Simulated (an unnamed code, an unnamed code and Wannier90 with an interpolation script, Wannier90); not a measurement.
# Diamond (Fd-3m, 2 atoms a cell): what limits a Wannier interpolation of GW, part 2 of 2

Wanted: errors and cost of interpolated bands of Diamond (Fd-3m, 2 atoms a cell) under coarser or faulty settings.

Wannier90 4.0.3; maximally localised Wannier functions from the overlaps of LDA states (plane waves, PAW). Known limits of the many-body steps: not at the basis limit; coarse k mesh.

So far. Step 2 (Wannier model on 12×12×12, by Wannier90): Near the gap the model misses directly solved bands by 4.1 meV r.m.s. and by 22 meV at most in the window tested. This tests the starting bands, not the corrections carried with them. Step 3 (Wannier model on 12×12×12, by the program's own …): Near the gap the model misses directly solved bands by 4.1 meV r.m.s. and by 22 meV at most in the window tested. This tests the starting bands, not the corrections carried with them.

### 5. G0W0: 12×12×12 mesh, 52 empty bands, screening to 160 eV

Now the one-shot GW correction: screening in the RPA, then the self-energy of the levels asked for.

This step: G0W0 on LDA, plane waves, PAW.

input.yaml reads:

```yaml
crystal:
  lattice:
    - [0.0, 1.78337, 1.78337]
    - [1.78337, 0.0, 1.78337]
    - [1.78337, 1.78337, 0.0]
  atoms:
    - { symbol: C, position: [0.5, 0.5, 0.5] }
    - { symbol: C, position: [0.75, 0.75, 0.75] }
kpoints:
  mp_grid: { grid: [12, 12, 12] }
hamiltonian:
  xc: lda
scf:
  occupations: { method: fixed }
gw:
  n_empty_bands: 52
  ecut_chi: 160.0
  qp_bands: [v4, c3]
  screening: { model: contour_deformation }
```

Started as:

```
$ dft run input.yaml --threads 12 --pin off --max-ram 22118MiB --backend cpu --events-out ev --progress --plain --runs-dir out
```

Numbers of over 12 decimals in the logs are rounded to 6 here.

Log:

```text
[...]
Crystal: 2 atoms, lattice volume = 11.344 Å³
Basis set: ecut = 420 eV, 229 PW (Γ)
Bands: 8, of which v1, the nominal top of the filled ones, is band 4 counted from 1 (3 counted from 0)
Symmetry: 48 space group operations
[...]
k-points: 72 of 1728
[...]
1     1     -8.0732   -26.5564     9.0859   -16.0857  0.7475    -9.4874    -9.4580  root
[...]
71     4      4.6972   -20.7065     4.0936   -15.6978  0.7881     3.7742     3.7822  root
    71     5     23.5067    -7.7561    -6.2918   -15.3099  0.8182    24.7812    24.7688  root
    71     6     23.5067    -7.7561    -6.2918   -15.3099  0.8182    24.7812    24.7688  root
    71     7     25.3743    -9.3665    -7.4348   -18.1467  0.7801    26.7353    26.7197  root
[key lines of the parts left out:]
SCF converged after 6 iterations
Free energy (F): -485.971491 eV
Fermi energy:    13.062121 eV
```

It took 1.8 min on 12 threads of Intel Xeon 6975P-C (Granite Rapids), shared host; peak memory 0.46 GiB; 11 min of CPU time.

The G0W0 gap on the mesh is 5.442 eV.

### 6. G0W0: 6×6×6 mesh, 52 empty bands, screening to 160 eV

input.yaml: that of step 5 with these lines changed.

```diff
@@ -9,3 +9,3 @@
 kpoints:
-  mp_grid: { grid: [12, 12, 12] }
+  mp_grid: { grid: [6, 6, 6] }
 hamiltonian:
```

Log:

```text
[...]
Crystal: 2 atoms, lattice volume = 11.344 Å³
Basis set: ecut = 420 eV, 229 PW (Γ)
Bands: 8, of which v1, the nominal top of the filled ones, is band 4 counted from 1 (3 counted from 0)
Symmetry: 48 space group operations
[...]
k-points: 16 of 216
[...]
1     1     -7.4975   -26.4082     8.9107   -16.1253  0.7607    -8.8701    -8.8696  root
[...]
15     4      5.2295   -20.8969     3.9826   -16.0015  0.7925     4.3097     4.3167  root
    15     5     21.2022    -8.6331    -5.8164   -15.5235  0.8264    22.2834    22.2762  root
    15     6     21.2022    -8.6331    -5.8164   -15.5235  0.8264    22.2834    22.2762  root
    15     7     27.4588    -8.5696    -8.0954   -18.1557  0.7638    28.9712    28.9495  root
[key lines of the parts left out:]
SCF converged after 6 iterations
Free energy (F): -485.962093 eV
Fermi energy:    13.065502 eV
```

Elapsed: 2.2 s, on 12 threads; peak memory 0.3 GiB.

The G0W0 gap on the mesh is 5.442 eV.

### 7. G0W0: 12×12×12 mesh, 24 empty bands, screening to 96 eV

input.yaml, the sections that differ from step 6:

```yaml
kpoints:
  mp_grid: { grid: [12, 12, 12] }
gw:
  n_empty_bands: 24
  ecut_chi: 96
  qp_bands: [v4, c3]
  screening: { model: contour_deformation }
# crystal, hamiltonian, scf: as in step 6
```

Log:

```text
[...]
Crystal: 2 atoms, lattice volume = 11.344 Å³
Basis set: ecut = 420 eV, 229 PW (Γ)
Bands: 8, of which v1, the nominal top of the filled ones, is band 4 counted from 1 (3 counted from 0)
Symmetry: 48 space group operations
[...]
k-points: 72 of 1728
[...]
1     1     -8.0732   -26.5564     9.3554   -16.0857  0.7450    -9.2017    -9.1885  root
[...]
71     4      4.6972   -20.7065     4.3967   -15.6978  0.7892     4.0817     4.0852  root
    71     5     23.5067    -7.7561    -5.9542   -15.3099  0.8206    25.1268    25.1063  root
    71     6     23.5067    -7.7561    -5.9542   -15.3099  0.8206    25.1268    25.1063  root
    71     7     25.3743    -9.3665    -6.9956   -18.1467  0.7851    27.1840    27.1588  root
[key lines of the parts left out:]
SCF converged after 6 iterations
Free energy (F): -485.971491 eV
Fermi energy:    13.062121 eV
```

Elapsed: 48 s, on 12 threads; peak memory 0.38 GiB; 6.3 min of CPU time.

The G0W0 gap on the mesh is 5.257 eV.

### 8. G0W0: 12×12×12 mesh, 52 empty bands, screening to 160 eV, plasmon pole

input.yaml: that of step 7 with these lines changed.

```diff
@@ -15,5 +15,5 @@
 gw:
-  n_empty_bands: 24
-  ecut_chi: 96
+  n_empty_bands: 52
+  ecut_chi: 160.0
   qp_bands: [v4, c3]
-  screening: { model: contour_deformation }
+  screening: { model: godby_needs }
```

Log:

```text
[...]
Crystal: 2 atoms, lattice volume = 11.344 Å³
Basis set: ecut = 420 eV, 229 PW (Γ)
Bands: 8, of which v1, the nominal top of the filled ones, is band 4 counted from 1 (3 counted from 0)
Symmetry: 48 space group operations
[...]
k-points: 72 of 1728
[...]
18     1     -7.2446   -26.3438     8.7840   -16.1432  0.6412    -8.5003    -8.6613  root ?
[...]
71     4      4.6972   -20.7065     4.0820   -15.6978  0.8069     3.7672     3.7706  root
    71     5     23.5067    -7.7561    -6.2157   -15.3099  0.8303    24.8531    24.8448  root
    71     6     23.5067    -7.7561    -6.2157   -15.3099  0.8303    24.8531    24.8448  root
    71     7     25.3743    -9.3665    -7.3018   -18.1467  0.8039    26.8664    26.8527  root
[key lines of the parts left out:]
SCF converged after 6 iterations
Free energy (F): -485.971491 eV
Fermi energy:    13.062121 eV
```

Elapsed: 2.2 min, on 12 threads; peak memory 1 GiB.

The G0W0 gap on the mesh is 5.410 eV.

### 9. Interpolated results

Times are wall times on 12 threads of Intel Xeon 6975P-C (Granite Rapids), shared host, good to a factor of about two.

| GW mesh | empty bands | cutoff (eV) | frequency | gap on mesh (eV) | gap over zone (eV) | direct gap (eV) | valence width (eV) | GW time |
| --- | --- | --- | --- | --- | --- | --- | --- | --- |
| 12×12×12 | 52 | 160 | contour deformation | 5.442 | 5.376 | 7.264 | 22.284 | 1.8 min |
| 6×6×6 | 52 | 160 | contour deformation | 5.442 | 5.342 | 7.270 | 22.319 | 2.2 s |
| 12×12×12 | 24 | 96 | contour deformation | 5.257 | 5.197 | 7.141 | 22.499 | 48 s |
| 12×12×12 | 52 | 160 | plasmon pole | 5.410 | 5.346 | 7.247 | 22.363 | 2.2 min |

### 10. Summary of results

```
12×12×12 mesh, 52 empty bands, screening to 160 eV               : 5.38 eV
6×6×6 mesh, 52 empty bands, screening to 160 eV                  : 5.34 eV
12×12×12 mesh, 24 empty bands, screening to 96 eV                : 5.20 eV
12×12×12 mesh, 52 empty bands, screening to 160 eV, plasmon pole : 5.35 eV
```

The largest change, −0.18 eV in the gap over the zone, comes with 12×12×12 mesh, 24 empty bands, screening to 96 eV. The first run is a reference, not a converged one, and where a row moves several settings no single cause can be named. Rows on another GW mesh add that mesh's corrections to the bands of the one model. The program's own minimiser ends at the same spread as the first model, 9.03 Å², from the same trial orbitals; this need not be the lowest minimum. With 6×6×6 mesh, 52 empty bands, screening to 160 eV the gap over the zone moves by −0.03 eV and that on the mesh by +0.0005 eV. With 12×12×12 mesh, 24 empty bands, screening to 96 eV the gap over the zone moves by −0.18 eV and that on the mesh by −0.18 eV. With 12×12×12 mesh, 52 empty bands, screening to 160 eV, plasmon pole the gap over the zone moves by −0.03 eV and that on the mesh by −0.03 eV. Gaps over the zone and on the mesh differ where an edge lies off the mesh, or where a GW run starts from another density: the starting gap over the zone is 4.101 eV, on the GW meshes it is 4.127 eV and 4.125 eV.

[Paths, hosts, dates, memory and timing lines, banners, echoed tables and standing remarks are left out of the program output.]

[Logs are printed without paths, hosts, clocks, repeated set-up lines and the standing remarks that a program may print on its own settings, such as how far it seeks lower states.]

[Runs of the session that timed out or met a known fault of the program may be left out.]

[Hosts, paths, dates, database ids (printed as entryN), source tags and the programs' standing remarks are cut or masked in the printed files.]
